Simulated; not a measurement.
# B_N (+1) in a 72-atom cell of AlN (P6_3mc)

How does the lattice of AlN (P6_3mc) respond to B_N at charge +1, and which states lie at the filling edge? The model is a cell of 72 host atoms with 1 N taken out and 1 B put in.

Calculated with an electronic-structure code; plane-wave PAW DFT, r2SCAN; relaxation and single points of a defect supercell at fixed charge in a uniform background.

### 1. Starting point

The cell holds 72 atoms: 36 Al, 35 N and 1 B. Its edges and angles: a = 9.320 Å, b = 9.320 Å, c = 9.956 Å, α = 90.0°, β = 90.0°, γ = 120.0°. It derives from AlN (space group P6_3mc). Nearest the centre at fractional (0.556, 0.444, 0.440): B35 at 0.00 Å, Al26 at 1.89 Å, Al58 at 1.89 Å, Al34 at 1.89 Å, Al33 at 1.90 Å, N28 at 3.07 Å, N32 at 3.07 Å, N60 at 3.07 Å. The cell carries charge +1.

Structure file:

```xyz
72
Lattice="9.3196 0.0000 0.0000 -4.6598 8.0710 0.0000 0.0000 0.0000 9.9565" Properties=species:S:1:pos:R:3 pbc="T T T"
Al    1.5533    0.8968    2.4852
Al    0.0000    1.7936    4.9743
N     1.5533    0.8968    4.3848
N     0.0000    1.7936    1.8957
Al    1.5533    0.8968    7.4634
Al    0.0000    1.7936    9.9525
N     1.5533    0.8968    9.3631
N     0.0000    1.7936    6.8739
Al    0.0000    3.5871    2.4852
Al   -1.5533    4.4839    4.9743
N     0.0000    3.5871    4.3848
N    -1.5533    4.4839    1.8957
Al    0.0000    3.5871    7.4634
Al   -1.5533    4.4839    9.9525
N     0.0000    3.5871    9.3631
N    -1.5533    4.4839    6.8739
Al   -1.5533    6.2774    2.4852
Al   -3.1065    7.1742    4.9743
N    -1.5533    6.2774    4.3848
N    -3.1065    7.1742    1.8957
Al   -1.5533    6.2774    7.4634
Al   -3.1065    7.1742    9.9525
N    -1.5533    6.2774    9.3631
N    -3.1065    7.1742    6.8739
Al    4.6598    0.8968    2.4852
Al    3.1065    1.7936    4.9743
N     4.6598    0.8968    4.3848
N     3.1065    1.7936    1.8957
Al    4.6598    0.8968    7.4634
Al    3.1065    1.7936    9.9525
N     4.6598    0.8968    9.3631
N     3.1065    1.7936    6.8739
Al    3.1065    3.5871    2.4852
Al    1.5533    4.4839    4.9743
B     3.1065    3.5871    4.3848
N     1.5533    4.4839    1.8957
Al    3.1065    3.5871    7.4634
Al    1.5533    4.4839    9.9525
N     3.1065    3.5871    9.3631
N     1.5533    4.4839    6.8739
Al    1.5533    6.2774    2.4852
Al    0.0000    7.1742    4.9743
N     1.5533    6.2774    4.3848
N     0.0000    7.1742    1.8957
Al    1.5533    6.2774    7.4634
Al    0.0000    7.1742    9.9525
N     1.5533    6.2774    9.3631
N     0.0000    7.1742    6.8739
Al    7.7663    0.8968    2.4852
Al    6.2130    1.7936    4.9743
N     7.7663    0.8968    4.3848
N     6.2130    1.7936    1.8957
Al    7.7663    0.8968    7.4634
Al    6.2130    1.7936    9.9525
N     7.7663    0.8968    9.3631
N     6.2130    1.7936    6.8739
Al    6.2130    3.5871    2.4852
Al    4.6598    4.4839    4.9743
N     6.2130    3.5871    4.3848
N     4.6598    4.4839    1.8957
Al    6.2130    3.5871    7.4634
Al    4.6598    4.4839    9.9525
N     6.2130    3.5871    9.3631
N     4.6598    4.4839    6.8739
Al    4.6598    6.2774    2.4852
Al    3.1065    7.1742    4.9743
N     4.6598    6.2774    4.3848
N     3.1065    7.1742    1.8957
Al    4.6598    6.2774    7.4634
Al    3.1065    7.1742    9.9525
N     4.6598    6.2774    9.3631
N     3.1065    7.1742    6.8739
```

Screening for the image-charge correction: ε∞ = (4.49, 4.49, 4.72), ε0 = (8.15, 8.15, 9.65), computed on the host (DFPT, PBEsol, on the r2SCAN cell), and a cell off the functional's own equilibrium shifts the ionic part.

The cell's shortest repeat is 9.3 Å.

Spin is on, and the cell's moment is fixed at 1 μB.

### 2. Geometry, r2SCAN

Each atom starts 0.05 Å or so off its site in a random direction: a symmetric start keeps its symmetry, and would miss off-centre moves and Jahn–Teller distortions. Forces are taken at one point at (¼, ¼, ¼). The cell holds 1 electron fewer than the neutral one, with a uniform background that keeps it neutral on the whole. The electron count is odd, so at least one spin is unpaired; this run locks the moment at 1 μB.

Input file qp1_M1.relax/input.yaml:

```yaml
crystal:
  lattice:
    - [9.31956554, 9.0e-08, 0.0]
    - [-4.65978284, 8.07098046, 0.0]
    - [0.0, 0.0, 9.95647772]
  atoms:
    - { symbol: Al, position: [0.22222222, 0.11111111, 0.24960167] }
    - { symbol: Al, position: [0.11111111, 0.22222222, 0.49960167] }
    - { symbol: "N", position: [0.22222222, 0.11111111, 0.44039833] }
    - { symbol: "N", position: [0.11111111, 0.22222222, 0.19039833] }
    - { symbol: Al, position: [0.22222222, 0.11111111, 0.74960167] }
    - { symbol: Al, position: [0.11111111, 0.22222222, 0.99960167] }
    - { symbol: "N", position: [0.22222222, 0.11111111, 0.94039833] }
    - { symbol: "N", position: [0.11111111, 0.22222222, 0.69039833] }
    - { symbol: Al, position: [0.22222222, 0.44444444, 0.24960167] }
    - { symbol: Al, position: [0.11111111, 0.55555556, 0.49960167] }
    - { symbol: "N", position: [0.22222222, 0.44444444, 0.44039833] }
    - { symbol: "N", position: [0.11111111, 0.55555556, 0.19039833] }
    - { symbol: Al, position: [0.22222222, 0.44444444, 0.74960167] }
    - { symbol: Al, position: [0.11111111, 0.55555556, 0.99960167] }
    - { symbol: "N", position: [0.22222222, 0.44444444, 0.94039833] }
    - { symbol: "N", position: [0.11111111, 0.55555556, 0.69039833] }
    - { symbol: Al, position: [0.22222222, 0.77777778, 0.24960167] }
    - { symbol: Al, position: [0.11111111, 0.88888889, 0.49960167] }
    - { symbol: "N", position: [0.22222222, 0.77777778, 0.44039833] }
    - { symbol: "N", position: [0.11111111, 0.88888889, 0.19039833] }
    - { symbol: Al, position: [0.22222222, 0.77777778, 0.74960167] }
    - { symbol: Al, position: [0.11111111, 0.88888889, 0.99960167] }
    - { symbol: "N", position: [0.22222222, 0.77777778, 0.94039833] }
    - { symbol: "N", position: [0.11111111, 0.88888889, 0.69039833] }
    - { symbol: Al, position: [0.55555556, 0.11111111, 0.24960167] }
    - { symbol: Al, position: [0.44444444, 0.22222222, 0.49960167] }
    - { symbol: "N", position: [0.55555556, 0.11111111, 0.44039833] }
    - { symbol: "N", position: [0.44444444, 0.22222222, 0.19039833] }
    - { symbol: Al, position: [0.55555556, 0.11111111, 0.74960167] }
    - { symbol: Al, position: [0.44444444, 0.22222222, 0.99960167] }
    - { symbol: "N", position: [0.55555556, 0.11111111, 0.94039833] }
    - { symbol: "N", position: [0.44444444, 0.22222222, 0.69039833] }
    - { symbol: Al, position: [0.55555556, 0.44444444, 0.24960167] }
    - { symbol: Al, position: [0.44444444, 0.55555556, 0.49960167] }
    - { symbol: B, position: [0.55555556, 0.44444444, 0.44039833] }
    - { symbol: "N", position: [0.44444444, 0.55555556, 0.19039833] }
    - { symbol: Al, position: [0.55555556, 0.44444444, 0.74960167] }
    - { symbol: Al, position: [0.44444444, 0.55555556, 0.99960167] }
    - { symbol: "N", position: [0.55555556, 0.44444444, 0.94039833] }
    - { symbol: "N", position: [0.44444444, 0.55555556, 0.69039833] }
    - { symbol: Al, position: [0.55555556, 0.77777778, 0.24960167] }
    - { symbol: Al, position: [0.44444444, 0.88888889, 0.49960167] }
    - { symbol: "N", position: [0.55555556, 0.77777778, 0.44039833] }
    - { symbol: "N", position: [0.44444444, 0.88888889, 0.19039833] }
    - { symbol: Al, position: [0.55555556, 0.77777778, 0.74960167] }
    - { symbol: Al, position: [0.44444444, 0.88888889, 0.99960167] }
    - { symbol: "N", position: [0.55555556, 0.77777778, 0.94039833] }
    - { symbol: "N", position: [0.44444444, 0.88888889, 0.69039833] }
    - { symbol: Al, position: [0.88888889, 0.11111111, 0.24960167] }
    - { symbol: Al, position: [0.77777778, 0.22222222, 0.49960167] }
    - { symbol: "N", position: [0.88888889, 0.11111111, 0.44039833] }
    - { symbol: "N", position: [0.77777778, 0.22222222, 0.19039833] }
    - { symbol: Al, position: [0.88888889, 0.11111111, 0.74960167] }
    - { symbol: Al, position: [0.77777778, 0.22222222, 0.99960167] }
    - { symbol: "N", position: [0.88888889, 0.11111111, 0.94039833] }
    - { symbol: "N", position: [0.77777778, 0.22222222, 0.69039833] }
    - { symbol: Al, position: [0.88888889, 0.44444444, 0.24960167] }
    - { symbol: Al, position: [0.77777778, 0.55555556, 0.49960167] }
    - { symbol: "N", position: [0.88888889, 0.44444444, 0.44039833] }
    - { symbol: "N", position: [0.77777778, 0.55555556, 0.19039833] }
    - { symbol: Al, position: [0.88888889, 0.44444444, 0.74960167] }
    - { symbol: Al, position: [0.77777778, 0.55555556, 0.99960167] }
    - { symbol: "N", position: [0.88888889, 0.44444444, 0.94039833] }
    - { symbol: "N", position: [0.77777778, 0.55555556, 0.69039833] }
    - { symbol: Al, position: [0.88888889, 0.77777778, 0.24960167] }
    - { symbol: Al, position: [0.77777778, 0.88888889, 0.49960167] }
    - { symbol: "N", position: [0.88888889, 0.77777778, 0.44039833] }
    - { symbol: "N", position: [0.77777778, 0.88888889, 0.19039833] }
    - { symbol: Al, position: [0.88888889, 0.77777778, 0.74960167] }
    - { symbol: Al, position: [0.77777778, 0.88888889, 0.99960167] }
    - { symbol: "N", position: [0.88888889, 0.77777778, 0.94039833] }
    - { symbol: "N", position: [0.77777778, 0.88888889, 0.69039833] }
  host:
    repeats: [3, 3, 2]
    atoms:
      - { symbol: Al, position: [0.66666667, 0.33333333, 0.49920333] }
      - { symbol: Al, position: [0.33333333, 0.66666667, 0.99920333] }
      - { symbol: "N", position: [0.66666667, 0.33333333, 0.88079667] }
      - { symbol: "N", position: [0.33333333, 0.66666667, 0.38079667] }
total_charge: 1
basis:
  ecutwfc: 500
  xc_grid: 2
hamiltonian:
  xc: r2scan
  pseudopotentials: { kind: paw, paw: { folder: soft_1 } }
kpoints:
  mp_grid: { grid: [1, 1, 1], shift: [0.25, 0.25, 0.25] }
magnetization:
  spin_polarized: true
  initial_magnetization: 1
  spin_locking: { lock_magnetization: hard }
scf:
  occupations: { method: fixed }
  max_iter: 80
output:
  forces: true
  charged_corrections:
    epsilon: [4.49, 4.49, 4.72]
    static_epsilon: [8.15, 8.15, 9.65]
    defect_position: [0.555556, 0.444444, 0.440398]
relax:
  f_tol: 0.02
  max_steps: 80
  random_displacement: { amplitude: 0.05, seed: 7907 }
checkpoint:
  write: "../qp1_M1.relax.run"
  compress: false
  write_wavefunctions: true
  write_every: 100000
```

Started as:

```console
$ dft run input.yaml --threads 4 --pin off --max-ram 7536MiB --backend cpu --events-out ev --progress --plain --runs-dir out
```

Numbers of over 12 decimals in the logs are rounded to 6 here.

Output:

```text
[... repeated set-up lines and file paths are left out, and long positions are rounded to six places ...]
Warning: This run holds its total moment fixed (magnetization.spin_locking.lock_magnetization: hard) and mixes its density by anderson or broyden (scf.mixing.algorithm, typed or taken by auto). [...]
Engine: dft, aarch64-unknown-linux-gnu
Pseudopotentials: kind: paw
Pseudopotential: Al, paw, valence charge 3, recommended cutoff 500 eV (meta_gga), soft_1/Al.paw
Pseudopotential: N, paw, valence charge 5, recommended cutoff 500 eV (meta_gga), soft_1/N.paw
Pseudopotential: B, paw, valence charge 3, recommended cutoff 500 eV (meta_gga), soft_1/B.paw
Functional definition: r2SCAN
  parameter k0 = 0.174
  parameter k1 = 0.065
  parameter a1 = 4.9479
  exchange = r2scan_x(k0 = k0, k1 = k1, a1 = a1)
  correlation = r2scan_c
Crystal: 72 atoms, lattice volume = 748.907 Å³
Basis set: ecut = 500 eV, 18913 PW (Γ), exchange–correlation on 144×144×150 points (8 copies of the dense FFT grid, shifted against one another)
Bands: 215, of which v1, the nominal top of the filled ones, is band 143 counted from 1 (142 counted from 0)
Symmetry: 1 space group operations
k-points: 1
Non-local potential: Al, projectors of the file, l = 0: 2, l = 1: 2, l = 2: 1
Non-local potential: N, projectors of the file, l = 0: 2, l = 1: 2, l = 2: 1
Non-local potential: B, projectors of the file, l = 0: 2, l = 1: 2, l = 2: 1
PAW form: soft (Blöchl's): semilocal exchange-correlation on the pseudo side does not see the compensation charge
PAW frozen core: Al, regenerated for the run's functional (the file was generated under x = pbe(κ = 0.804, μ = 0.219515), c = pbe(β = 0.066725))
PAW frozen core: N, regenerated for the run's functional (the file was generated under x = pbe(κ = 0.804, μ = 0.219515), c = pbe(β = 0.066725))
PAW frozen core: B, regenerated for the run's functional (the file was generated under x = pbe(κ = 0.804, μ = 0.219515), c = pbe(β = 0.066725))
PAW one-centre angular grid: Al, 302 points (default); XC on 160 Gauss nodes
PAW one-centre angular grid: N, 302 points (default); XC on 160 Gauss nodes
PAW one-centre angular grid: B, 302 points (default); XC on 223 of its mesh's 2233 points in the sphere
Initial density: superposition of atomic densities (chi_scale 0.1, normalization cell, long waves kept (reshape's long-wave potential 0.22 eV rms))
Starting moments: Σ|m| = 1 μB on 72 of 72 sites
Initial wavefunctions: pseudopotential atomic-orbital guess
Functional: x = r2scan, c = r2scan; τ floored in thin density (d = 2e-4 eV/Å³)
SCF iter   1: F=—  HF=-33233.002150 eV  |F-HF|=—  |Δ(HF+E_count)|=         —  Δρ=6.81e-2 (↑6.81e-2 ↓6.74e-2)  dr2=1.69e2  dr2_τ=4.79e0  dr2_m=1.15e-1  M=1.000 μB ∫|m|=1.005 μB  β_m=1.20  ethr=3.10e-3  ⟨swp⟩=6.0  Hψ=1476  notcnv=0  defer=138
preconditioner: auto → Resta (q_TF=auto, 2.323 Å⁻¹)  ε∞=3.3  [insulator: Δε(μ)=0.108 eV  Ē_g=15.134 eV  n_scr=144 (ndim 8)  ℏωp=22.9 eV  f_vac=0.000  ε∞_Penn≈3.3]
spin=Collinear: Resta preconditioning applied to the charge; magnetization (m = ρ↑ − ρ↓) channel mixes plain (no charge-response kernel on spin).
SCF iter   2: F=—  HF=-33199.229157 eV  |F-HF|=—  |Δ(HF+E_count)|=    3.38e1  Δρ=3.52e-2 (↑3.52e-2 ↓3.52e-2)  dr2=4.67e1  dr2_τ=3.77e-1  dr2_m=9.31e-3  M=1.000 μB ∫|m|=1.205 μB  β_m=1.20  ethr=3.10e-3  ⟨swp⟩=3.0  Hψ=741  notcnv=0  defer=141  κ⁻¹=1.0e0(r=1)
SCF iter   3: F=—  HF=-33194.242608 eV  |F-HF|=—  |Δ(HF+E_count)|=    4.99e0  Δρ=1.75e-2 (↑1.74e-2 ↓1.75e-2)  dr2=5.94e0  dr2_τ=6.07e-2  dr2_m=4.58e-3  M=1.000 μB ∫|m|=1.335 μB  β_m=1.20  ethr=3.10e-3  ⟨swp⟩=3.5  Hψ=594  notcnv=0  defer=140  κ⁻¹=6.7e-2(r=2)
SCF iter   4: F=—  HF=-33194.882010 eV  |F-HF|=—  |Δ(HF+E_count)|=   6.39e-1  Δρ=1.22e-2 (↑1.22e-2 ↓1.18e-2)  dr2=2.05e0  dr2_τ=3.10e-2  dr2_m=5.39e-2  M=1.000 μB ∫|m|=1.719 μB  β_m=1.20  ethr=2.08e-3  ⟨swp⟩=2.0  Hψ=457  notcnv=0  defer=140  κ⁻¹=7.8e-3(r=3)
SCF iter   5: F=—  HF=-33195.446626 eV  |F-HF|=—  |Δ(HF+E_count)|=   5.65e-1  Δρ=4.93e-3 (↑4.74e-3 ↓4.93e-3)  dr2=7.70e-1  dr2_τ=4.18e-3  dr2_m=1.45e-2  M=1.000 μB ∫|m|=2.295 μB  β_m=1.20  ethr=7.18e-4  ⟨swp⟩=4.5  Hψ=740  notcnv=0  defer=140  κ⁻¹=2.4e-3(r=4)
SCF iter   6: F=—  HF=-33195.417694 eV  |F-HF|=—  |Δ(HF+E_count)|=   2.89e-2  Δρ=3.71e-3 (↑3.53e-3 ↓3.71e-3)  dr2=3.94e-1  dr2_τ=2.15e-3  dr2_m=2.69e-3  M=1.000 μB ∫|m|=2.252 μB  β_m=1.20  ethr=2.70e-4  ⟨swp⟩=2.0  Hψ=558  notcnv=0  defer=141  κ⁻¹=7.9e-4(r=5)
SCF iter   7: F=—  HF=-33195.411563 eV  |F-HF|=—  |Δ(HF+E_count)|=   6.13e-3  Δρ=1.09e-3 (↑9.86e-4 ↓1.09e-3)  dr2=3.31e-2  dr2_τ=2.15e-4  dr2_m=1.04e-3  M=1.000 μB ∫|m|=2.217 μB  β_m=1.20  ethr=1.38e-4  ⟨swp⟩=3.0  Hψ=521  notcnv=0  defer=141  κ⁻¹=4.9e-5(r=6)
SCF iter   8: F=—  HF=-33195.412880 eV  |F-HF|=—  |Δ(HF+E_count)|=   1.32e-3  Δρ=6.96e-4 (↑5.93e-4 ↓6.96e-4)  dr2=8.87e-3  dr2_τ=8.62e-5  dr2_m=2.00e-4  M=1.000 μB ∫|m|=2.214 μB  β_m=1.20  ethr=1.16e-5  ⟨swp⟩=3.0  Hψ=598  notcnv=0  defer=141  κ⁻¹=3.9e-5(r=7)
SCF iter   9: F=—  HF=-33195.413977 eV  |F-HF|=—  |Δ(HF+E_count)|=   1.10e-3  Δρ=3.05e-4 (↑2.20e-4 ↓3.05e-4)  dr2=1.00e-3  dr2_τ=1.48e-5  dr2_m=1.53e-4  M=1.000 μB ∫|m|=2.195 μB  β_m=1.20  ethr=3.11e-6  ⟨swp⟩=3.0  Hψ=583  notcnv=0  defer=141  κ⁻¹=7.1e-6(r=8)
[...]
relax step   9: F+E_penalty+E_count = -33198.99256333 eV  Δ(F+E_penalty+E_count) = -3.462e-4 eV  max|allowed force component| = 9.407e-3 eV/Å  Δτ_max = 0.0042 Å  (12 SCF iters, accepted)
NSCF: frozen V_eff on 1 k-points
the band table was solved once a step of the walk had ended and its energy, with any forces and stress, was formed, with the checks that follow a solve (2356 applications of the Hamiltonian). They found nothing against the state; [...]
iter 1 solved again at ethr=1.00e-12 eV; its pass at ethr=3.10e-3 eV (dr2=2.34e-9 eV) is discarded
SCF iter   1: F=—  HF=-33198.992563 eV  |F-HF|=—  |Δ(HF+E_count)|=         —  Δρ=6.19e-7 (↑6.19e-7 ↓4.46e-7)  dr2=2.30e-9  dr2_τ=2.90e-11  dr2_m=1.26e-9  M=1.000 μB ∫|m|=2.315 μB  β_m=1.20  ethr=1.00e-12  ⟨swp⟩=2.5  Hψ=1524  notcnv=0
SCF iter   2: F=-33198.992563 eV  HF=-33198.992563 eV  |F-HF|=4.13e-9  |Δ(HF+E_count)|=   9.23e-9  Δρ=5.75e-7 (↑5.75e-7 ↓4.09e-7)  dr2=1.74e-9  dr2_τ=2.15e-11  dr2_m=1.19e-9  M=1.000 μB ∫|m|=2.315 μB  ethr=1.00e-12  ⟨swp⟩=3.0  Hψ=938  notcnv=0
SCF 10 converged in 2 iterations: F = -33198.992563 eV  dr2 = 1.74e-9
NSCF: frozen V_eff on 1 k-points
the band table was solved once a step of the walk had ended and its energy, with any forces and stress, was formed, with the checks that follow a solve (1570 applications of the Hamiltonian). They found nothing against the state; [...]
SCF converged after 2 iterations
Stability not checked: this state was not tested for a lower state beside it, because the mixer in use, unlike msr1, does not test its closes by its own steps (another_mixer; see scf.mixing.algorithm and scf.lower_state_search)
Magnetization: 1.0000 μB (143.0000 up, 142.0000 down)
Absolute magnetization: 2.3319 μB (∫|ρ↑−ρ↓|, with the PAW one-centre terms)
Spin contamination: 1.0029 ħ² per cell (⟨S²⟩ above its minimum at these occupations)
Per-site moments (μB) at R_I (Å): [(-2.8235525537515642e-5, 0.775428), (-4.7851033578189735e-5, 0.777993), (-0.00962802, 0.762209), [... 69 left out ...]
Free energy (F): -33198.992563 eV
Harris-Foulkes:  -33198.992563 eV  (|F-HF|=4.13e-9)
Internal energy: -33198.992563 eV  (E = F + TS)
E sigma→0 (E₀):  -33198.992563 eV
Fermi energy:    7.386773 (↑ 7.386773, ↓ 7.327200) eV
--- Per-component energies (eV) ---
  E_band       = 411.314601
  E_kinetic    = 5588.855226
  E_local      = -7504.812902  (includes V_loc(G=0)·N_el)
  E_nonlocal   = 1547.059123
  E_hartree    = 2807.426078
  E_xc         = -3431.261789
  E_vxc        = -4189.485486  (∫ρ·V_xc dr)
  E_paw        = -21729.413848  (= ΣΔE_a)
  E_vpaw       = -867.568707  (= ΣTr[D̂ρ^β])
  E_aug_tail   = 0.000435  (compensation charges beyond the density's cutoff)
  E_vtau       = 222.415038  (kinetic-family band-sum trace: ∫τ·v_τ [+ j·A + Jᵃ·Aᵃ] dr)
  E_ewald      = -10473.627784
  E_core_change = -3.217102  (= ΣΔE_core)
  E_smearing   = -0.000000  (= −TS)
  E_closure    = -0.000000  (closes the sum)
  E_deformation_potential = 17.276552  (in the stress; not in F)
  Σ components = -33198.992563   (vs F -33198.992563, Δ=0.00e0)
--- Forces (eV/Å), atoms counted from 1 ---
  atom   1  Al     0.00421763     0.00162386    -0.00289914
  atom   2  Al    -0.00254941    -0.00124018     0.00094154
  [... 23 atoms left out ...]
  atom  26  Al     0.00534736     0.00047521     0.00079739
  [... 1 atom left out ...]
  atom  28  N      0.00286549    -0.00310887    -0.00154193
  [... 3 atoms left out ...]
  atom  32  N     -0.00084829     0.00030744    -0.00041461
  atom  33  Al    -0.00845634    -0.00410357    -0.00420212
  atom  34  Al     0.00636034     0.00161070    -0.00115485
  atom  35  B      0.00632355     0.00210716    -0.00478228
  [... 4 atoms left out ...]
  atom  40  N     -0.00034875    -0.00095756    -0.00005559
  [... 17 atoms left out ...]
  atom  58  Al    -0.00945524    -0.00589213     0.00877299
  [... 1 atom left out ...]
  atom  60  N      0.00224414     0.00094151     0.00334567
  [... 3 atoms left out ...]
  atom  64  N      0.00715605     0.00445011     0.00213959
  [... 8 atoms left out ...]
  max |Σ_I F_I| component: 2.71e-3 eV/Å
--- Charged-cell corrections in eV (Makov–Payne, q = +1.000 e, ε = [8.150, 8.150, 9.650]) ---
  F (periodic)     = -33198.992563  (uncorrected; the corrections below are reported, never added to it)
  E_corr1          = +0.262777  (monopole, q²α_M/2ε̄L, of the cell on which ε is isotropic)
  F Makov-Payne    = -33198.729786  (F + E_corr1; no measured alignment; for a localised charge, not one spread in a band: unchecked)
  no potential alignment in this run, which stands beside a crystal: run the host's input off dft write-host-input, and read the two finished runs by dft place-levels (neither reads a slab, a wire or a sheet, whose cell leaves a vacuum)
--- Band table (eV) ---
  k-point 0 ↑: bands = ["-8.7609", "-8.4628", "-8.4391", "-8.3022", [... 207 left out ...] "17.7558", "17.8178", "17.9337", "17.9982"]
  k-point 0 ↓: bands = ["-8.7513", "-8.4503", "-8.4244", "-8.2923", [... 207 left out ...] "17.7663", "17.8408", "17.9552", "18.0185"]
--- Relaxed structure (9 steps of the walk, 8 accepted, 0 SCFs on fresh bases) ---
  F+E_penalty+E_count = -33198.99256333 eV   max|allowed force component| = 9.407e-3 eV/Å
  atoms:
    - { symbol: Al, position: [0.222019, 0.110589, 0.249298] }
    - { symbol: Al, position: [0.110515, 0.221396, 0.500339] }
    [... 23 atoms left out ...]
    - { symbol: Al, position: [0.431472, 0.199225, 0.507144] }
    [... 1 atom left out ...]
    - { symbol: N, position: [0.443174, 0.218414, 0.186457] }
    [... 3 atoms left out ...]
    - { symbol: N, position: [0.443141, 0.219161, 0.694300] }
    - { symbol: Al, position: [0.557306, 0.444281, 0.221330] }
    - { symbol: Al, position: [0.433544, 0.566305, 0.508315] }
    - { symbol: B, position: [0.555968, 0.443482, 0.437340] }
    [... 4 atoms left out ...]
    - { symbol: N, position: [0.443415, 0.556467, 0.694900] }
    [... 17 atoms left out ...]
    - { symbol: Al, position: [0.803446, 0.569693, 0.506909] }
    [... 1 atom left out ...]
    - { symbol: N, position: [0.782782, 0.557558, 0.185976] }
    [... 3 atoms left out ...]
    - { symbol: N, position: [0.780262, 0.556519, 0.693531] }
    [... 8 atoms left out ...]
```

Run time: 15 min. Hardware: 4 threads of Arm Neoverse N1, shared host; peak memory 2.6 GiB.

(Part 1 of 2 ends here.)

[Logs are printed without paths, hosts, clocks, repeated set-up lines and the standing remarks that a program may print on its own settings, such as how far it seeks lower states.]

[Hosts, paths, dates, database ids (printed as entryN), source tags and the programs' standing remarks are cut or masked in the printed files.]

[A defect's name tells the site on which it was built; relaxed atoms can leave that site.]

[For some hosts the program warned that the k-mesh of the response run may be too coarse for force constants and the static dielectric constant; such warnings are not shown here.]
